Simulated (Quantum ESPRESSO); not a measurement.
# PbSe (Clausthalite): what a setting does to the phonons

Aim: how the phonons of PbSe (Clausthalite) move with one setting, and at what cost.

Program: Quantum ESPRESSO 7.5. Level of theory: DFT LDA, scalar-relativistic, plane waves, GBRV ultrasoft pseudopotentials. Results are calculated unless marked as measured.

### Step 1. Set-up

The structure is cubic, space group Fm-3m (No. 225). Conventional cell: a = 6.121 Å, b = 6.121 Å, c = 6.121 Å, α = 90.00°, β = 90.00°, γ = 90.00°. Pb has 6 Se at 3.06 Å nearest. Se has 6 Pb at 3.06 Å nearest. Farther neighbours and most contacts between anions are not listed.

### Step 2. A first look

Before anything dear is run, a loose run with smearing shows whether this is a metal and how far the cell is from rest.

File probe.in:

```
 &control
    calculation='scf',
    prefix='x',
    outdir='./tmp',
    pseudo_dir='./pseudo',
    tprnfor=.true.,
    tstress=.true.,
    verbosity='high',
 /
 &system
    ibrav=0,
    nat=2,
    ntyp=2,
    ecutwfc=40.0,
    ecutrho=240.0,
    occupations='smearing',
    smearing='gaussian',
    degauss=0.01,
 /
 &electrons
    conv_thr=1.0d-07,
    mixing_beta=0.7,
    electron_maxstep=100,
 /
ATOMIC_SPECIES
 Pb    207.2000  Pb.upf
 Se     78.9710  Se.upf
CELL_PARAMETERS angstrom
    -3.060650000    0.000000000    3.060650000
     0.000000000    3.060650000    3.060650000
    -3.060650000    3.060650000    0.000000000
ATOMIC_POSITIONS crystal
 Pb     0.000000000   0.000000000   0.000000000
 Se     0.500000000   0.500000000   0.500000000
K_POINTS automatic
 6 6 6 0 0 0
```

On the command line:

```
OMP_NUM_THREADS=1 mpirun -n 4 pw.x -nk 4 -in probe.in > probe.out
```

The log of the run:

```text
[banners, grids, parts of the stress and lines that vanish by symmetry left out]
Program PWSCF v.7.5
     Message from routine setup:
     using ibrav=0 with symmetry is DISCOURAGED, use correct ibrav instead
[...]
kinetic-energy cutoff     =      40.0000  Ry
     charge density cutoff     =     240.0000  Ry
     scf convergence threshold =      1.0E-07
[...]
Exchange-correlation= SLA  PZ   NOGX NOGC
                           (   1   1   0   0   0   0   0)
[...]
48 Sym. Ops., with inversion, found
[...]
(     0          1          0      )
                  (     0          0          1      )
[...]
(  0.0000000  1.0000000  0.0000000 )
                  ( -0.0000000 -0.0000000  1.0000000 )
[...]
(     1          0         -1      )
                  (     0          0         -1      )
[...]
( -0.0000000 -1.0000000 -0.0000000 )
[...]
(     0          1         -1      )
                  (     0          1          0      )
[...]
( -1.0000000  0.0000000  0.0000000 )
                  (  0.0000000  1.0000000 -0.0000000 )
[...]
number of k points=    16  Gaussian smearing, width (Ry)=  0.0100
[...]
End of self-consistent calculation
[...]
the Fermi energy is     7.9064 ev
!    total energy              =    -207.29383130 Ry
[...]
convergence has been achieved in   7 iterations
[...]
atom    1 type  1   force =    -0.00000000   -0.00000000    0.00000000
     atom    2 type  2   force =     0.00000000    0.00000000    0.00000000
[...]
Total force =     0.000000     Total SCF correction =     0.000000
[...]
total   stress  (Ry/bohr**3)                   (kbar)     P=      -23.13
[...]
XML data file, charge density, pseudopotentials, collected wavefunctions

   JOB DONE.
```

Wall time 2.3 s (4 MPI ranks of AMD EPYC 9R45 (Zen 5), shared host).

Read from the output:

```yaml
volume_per_atom: 28.67 Å³
pressure: -2.313 GPa
gap_on_the_k_mesh: 0.1883 eV
```

A gap of 0.19 eV on this mesh is too small to trust, so smearing is kept; the start stands at -2.3 GPa.

### Step 3. Relaxation

The relaxation runs at a cutoff a fifth above that of the response, since stress converges more slowly with the basis than frequencies do. Forces and stress are brought to rest with tight thresholds.

File relax.in:

```
 &control
    calculation='vc-relax',
    prefix='x',
    outdir='./tmp',
    pseudo_dir='./pseudo',
    tprnfor=.true.,
    tstress=.true.,
    forc_conv_thr=2.0d-05,
    etot_conv_thr=1.0d-07,
    nstep=40,
 /
 &system
    ibrav=0,
    nat=2,
    ntyp=2,
    ecutwfc=48,
    ecutrho=288.0,
    occupations='smearing',
    smearing='gaussian',
    degauss=0.002,
 /
 &electrons
    conv_thr=1.0d-11,
    mixing_beta=0.7,
    electron_maxstep=100,
 /
 &ions
 /
 &cell
    press_conv_thr=0.2,
 /
ATOMIC_SPECIES
 Pb    207.2000  Pb.upf
 Se     78.9710  Se.upf
CELL_PARAMETERS angstrom
    -3.060650000    0.000000000    3.060650000
     0.000000000    3.060650000    3.060650000
    -3.060650000    3.060650000    0.000000000
ATOMIC_POSITIONS crystal
 Pb     0.000000000   0.000000000   0.000000000
 Se     0.500000000   0.500000000   0.500000000
K_POINTS automatic
 10 10 10 0 0 0
```

On the command line:

```
OMP_NUM_THREADS=1 mpirun -n 4 pw.x -nk 4 -in relax.in > relax.out
```

The log of the run:

```text
[banners, grids, parts of the stress and lines that vanish by symmetry left out]
[banner, memory and clock lines left out]
Program PWSCF v.7.5

[...]
kinetic-energy cutoff     =      48.0000  Ry
     charge density cutoff     =     288.0000  Ry
     scf convergence threshold =      1.0E-11
[...]
energy convergence thresh.=      1.0E-07
     force convergence thresh. =      2.0E-05
     press convergence thresh. =      2.0E-01
     Exchange-correlation= SLA  PZ   NOGX NOGC
                           (   1   1   0   0   0   0   0)
[...]
48 Sym. Ops., with inversion, found
[...]
number of k points=    47  Gaussian smearing, width (Ry)=  0.0020
[...]
c_bands:  1 eigenvalues not converged
[...]
End of self-consistent calculation
[...]
the Fermi energy is     7.9097 ev
!    total energy              =    -207.29381538 Ry
[...]
convergence has been achieved in  12 iterations
[...]
atom    1 type  1   force =    -0.00000000   -0.00000000   -0.00000000
     atom    2 type  2   force =     0.00000000    0.00000000    0.00000000
     Total force =     0.000000     Total SCF correction =     0.000000
[...]
total   stress  (Ry/bohr**3)                   (kbar)     P=      -22.45
[...]
number of bfgs steps    =   0
[...]
CELL_PARAMETERS (angstrom)
[...]
ATOMIC_POSITIONS (crystal)
Pb               0.0000000000       -0.0000000000        0.0000000000
Se               0.5000000000        0.5000000000        0.5000000000
[...]
New effective cutoffs (rho, wfc):  290.16   48.36
[...]
End of self-consistent calculation
[...]
the Fermi energy is     8.0790 ev
!    total energy              =    -207.29440181 Ry
[...]
convergence has been achieved in   8 iterations
[...]
atom    1 type  1   force =    -0.00000000    0.00000000   -0.00000000
     atom    2 type  2   force =    -0.00000000   -0.00000000    0.00000000
     Total force =     0.000000     Total SCF correction =     0.000000
[...]
total   stress  (Ry/bohr**3)                   (kbar)     P=      -16.70
[...]
number of bfgs steps    =   1
[...]
CELL_PARAMETERS (angstrom)
[...]
ATOMIC_POSITIONS (crystal)
Pb              -0.0000000000       -0.0000000000        0.0000000000
Se               0.5000000000        0.5000000000        0.5000000000
[...]
New effective cutoffs (rho, wfc):  293.53   48.93
[...]
End of self-consistent calculation
[...]
the Fermi energy is     8.3383 ev
!    total energy              =    -207.29494287 Ry
[...]
convergence has been achieved in  10 iterations
[...]
atom    1 type  1   force =     0.00000000    0.00000000    0.00000000
     atom    2 type  2   force =     0.00000000    0.00000000   -0.00000000
     Total force =     0.000000     Total SCF correction =     0.000000
[...]
total   stress  (Ry/bohr**3)                   (kbar)     P=       -7.44
[...]
number of bfgs steps    =   2
[...]
CELL_PARAMETERS (angstrom)
[...]
ATOMIC_POSITIONS (crystal)
[...]
New effective cutoffs (rho, wfc):  296.22   49.37
[...]
End of self-consistent calculation
[...]
the Fermi energy is     8.5471 ev
!    total energy              =    -207.29505728 Ry
[...]
convergence has been achieved in   9 iterations
[...]
atom    1 type  1   force =     0.00000000    0.00000000   -0.00000000
     atom    2 type  2   force =    -0.00000000   -0.00000000   -0.00000000
     Total force =     0.000000     Total SCF correction =     0.000000
[...]
total   stress  (Ry/bohr**3)                   (kbar)     P=        0.31
[...]
number of bfgs steps    =   3
[...]
CELL_PARAMETERS (angstrom)
[...]
ATOMIC_POSITIONS (crystal)
[...]
New effective cutoffs (rho, wfc):  296.11   49.36
[...]
End of self-consistent calculation
[...]
the Fermi energy is     8.5388 ev
!    total energy              =    -207.29505749 Ry
[...]
convergence has been achieved in   6 iterations
[...]
atom    1 type  1   force =    -0.00000000    0.00000000   -0.00000000
     atom    2 type  2   force =     0.00000000   -0.00000000    0.00000000
     Total force =     0.000000     Total SCF correction =     0.000000
[...]
total   stress  (Ry/bohr**3)                   (kbar)     P=       -0.00
[...]
number of bfgs steps    =   4
[...]
small trust_radius: resetting bfgs history
[...]
CELL_PARAMETERS (angstrom)
[...]
ATOMIC_POSITIONS (crystal)
[...]
New effective cutoffs (rho, wfc):  296.11   49.36
[...]
End of self-consistent calculation
[...]
the Fermi energy is     8.5388 ev
!    total energy              =    -207.29505749 Ry
[...]
convergence has been achieved in   3 iterations
[...]
atom    1 type  1   force =     0.00000000    0.00000000    0.00000000
     atom    2 type  2   force =     0.00000000    0.00000000    0.00000000
     Total force =     0.000000     Total SCF correction =     0.000000
[...]
total   stress  (Ry/bohr**3)                   (kbar)     P=       -0.00
[...]
bfgs converged in   6 scf cycles and   5 bfgs steps
[...]
End of BFGS Geometry Optimization
     Final enthalpy           =    -207.2950574904 Ry
     File ./tmp/x.bfgs deleted, as requested
[...]
CELL_PARAMETERS (angstrom)
[...]
ATOMIC_POSITIONS (crystal)
Pb              -0.0000000000       -0.0000000000        0.0000000000
Se               0.5000000000        0.5000000000        0.5000000000
[...]
Final scf calculation at the relaxed structure.
[...]
kinetic-energy cutoff     =      48.0000  Ry
     charge density cutoff     =     288.0000  Ry
     scf convergence threshold =      1.0E-13
[...]
press convergence thresh. =      2.0E-01
     Exchange-correlation= SLA  PZ   NOGX NOGC
                           (   1   1   0   0   0   0   0)
[...]
48 Sym. Ops., with inversion, found
[...]
number of k points=    47  Gaussian smearing, width (Ry)=  0.0020
[...]
c_bands:  1 eigenvalues not converged
     c_bands:  1 eigenvalues not converged
     c_bands:  1 eigenvalues not converged
[...]
c_bands:  1 eigenvalues not converged
[...]
c_bands:  1 eigenvalues not converged
[...]
End of self-consistent calculation
[...]
the Fermi energy is     8.5388 ev
!    total energy              =    -207.29501347 Ry
[...]
convergence has been achieved in  11 iterations
[...]
atom    1 type  1   force =     0.00000000    0.00000000    0.00000000
     atom    2 type  2   force =     0.00000000    0.00000000    0.00000000
     Total force =     0.000000     Total SCF correction =     0.000000
[...]
total   stress  (Ry/bohr**3)                   (kbar)     P=       -0.10
[...]
XML data file, charge density, pseudopotentials, collected wavefunctions
```

Run time: 20 s. Hardware: 4 MPI ranks.

Step by step:

| step | energy less that of the first step (eV) | largest force (eV/Å) | pressure (GPa) | volume (Å³) |
| --- | --- | --- | --- | --- |
| 1 | 0.0000 | 0.0000 | -2.25 | 57.34 |
| 2 | -0.0080 | 0.0000 | -1.67 | 56.69 |
| 3 | -0.0153 | 0.0000 | -0.74 | 55.72 |
| 4 | -0.0169 | 0.0000 | 0.03 | 54.96 |
| 5 | -0.0169 | 0.0000 | 0.00 | 54.99 |
| 6 | -0.0169 | 0.0000 | 0.00 | 54.99 |
| 7 | -0.0163 | 0.0000 | -0.01 | 54.99 |

| conventional cell, symmetrised | before | after | change |
| --- | --- | --- | --- |
| a (Å) | 6.121 | 6.036 | -1.4 % |
| b (Å) | 6.121 | 6.036 | -1.4 % |
| c (Å) | 6.121 | 6.036 | -1.4 % |
| volume (Å³/atom) | 28.67 | 27.49 | -4.1 % |

The relaxed structure:

```
CELL_PARAMETERS angstrom
-3.01820 0.00000 3.01820
0.00000 3.01820 3.01820
-3.01820 3.01820 0.00000
ATOMIC_POSITIONS crystal
Pb 0.00000 0.00000 0.00000
Se 0.50000 0.50000 0.50000
```

The last row of the table of steps is pw.x's closing run on a basis chosen anew for the final cell, so its energy can jump.

This step gave:

| Item | Value |
| --- | --- |
| volume per atom | 27.49 Å³ |
| pressure | -0.01 GPa |
| gap on the k-mesh | 0.04210 eV |

The volume changes by -4.1 % from the cell with which this run began.

### Step 4. Ground state

Perturbation theory inherits every error of the wavefunctions, so the threshold is set near the limit of the arithmetic. Smearing stays on, as the first look found no gap above 0.3 eV.

File scf.in:

```
 &control
    calculation='scf',
    prefix='x',
    outdir='./tmp',
    pseudo_dir='./pseudo',
    tprnfor=.true.,
    tstress=.true.,
 /
 &system
    ibrav=0,
    nat=2,
    ntyp=2,
    ecutwfc=40.0,
    ecutrho=240.0,
    occupations='smearing',
    smearing='gaussian',
    degauss=0.002,
 /
 &electrons
    conv_thr=1.0d-12,
    mixing_beta=0.7,
    electron_maxstep=100,
 /
ATOMIC_SPECIES
 Pb    207.2000  Pb.upf
 Se     78.9710  Se.upf
CELL_PARAMETERS angstrom
    -3.018201419    0.000000000    3.018201419
     0.000000000    3.018201419    3.018201419
    -3.018201419    3.018201419    0.000000000
ATOMIC_POSITIONS crystal
 Pb     0.000000000   0.000000000   0.000000000
 Se     0.500000000   0.500000000   0.500000000
K_POINTS automatic
 12 12 12 0 0 0
```

On the command line:

```
OMP_NUM_THREADS=1 mpirun -n 4 pw.x -nk 4 -in scf.in > scf.out
```

The log of the run:

```text
[banners, grids, parts of the stress and lines that vanish by symmetry left out]
[banner, memory and clock lines left out]
Program PWSCF v.7.5

[...]
kinetic-energy cutoff     =      40.0000  Ry
     charge density cutoff     =     240.0000  Ry
     scf convergence threshold =      1.0E-12
[...]
Exchange-correlation= SLA  PZ   NOGX NOGC
                           (   1   1   0   0   0   0   0)
[...]
48 Sym. Ops., with inversion, found
[...]
number of k points=    72  Gaussian smearing, width (Ry)=  0.0020
[...]
c_bands:  1 eigenvalues not converged
[...]
End of self-consistent calculation
[...]
the Fermi energy is     8.5391 ev
!    total energy              =    -207.29463676 Ry
[...]
convergence has been achieved in  13 iterations
[...]
atom    1 type  1   force =    -0.00000000   -0.00000000    0.00000000
     atom    2 type  2   force =     0.00000000    0.00000000    0.00000000
     Total force =     0.000000     Total SCF correction =     0.000000
[...]
total   stress  (Ry/bohr**3)                   (kbar)     P=        0.12
[...]
XML data file, charge density, pseudopotentials, collected wavefunctions
```

Elapsed: 5.8 s, on 4 MPI ranks; 22 s of CPU time.

Read from the output:

```
pressure          : 0.01200 GPa
gap on the k-mesh : 0.04180 eV
```

The cell stands at 0.012 GPa, close enough for phonons.

(Part 1 of 3 ends here.)

[Host names and launcher messages were left out of these logs when they were recorded.]

[Logs are printed without paths, hosts, clocks, repeated set-up lines and the standing remarks that a program may print on its own settings, such as how far it seeks lower states.]

[Hosts, paths, dates, database ids (printed as entryN), source tags and the programs' standing remarks are cut or masked in the printed files.]
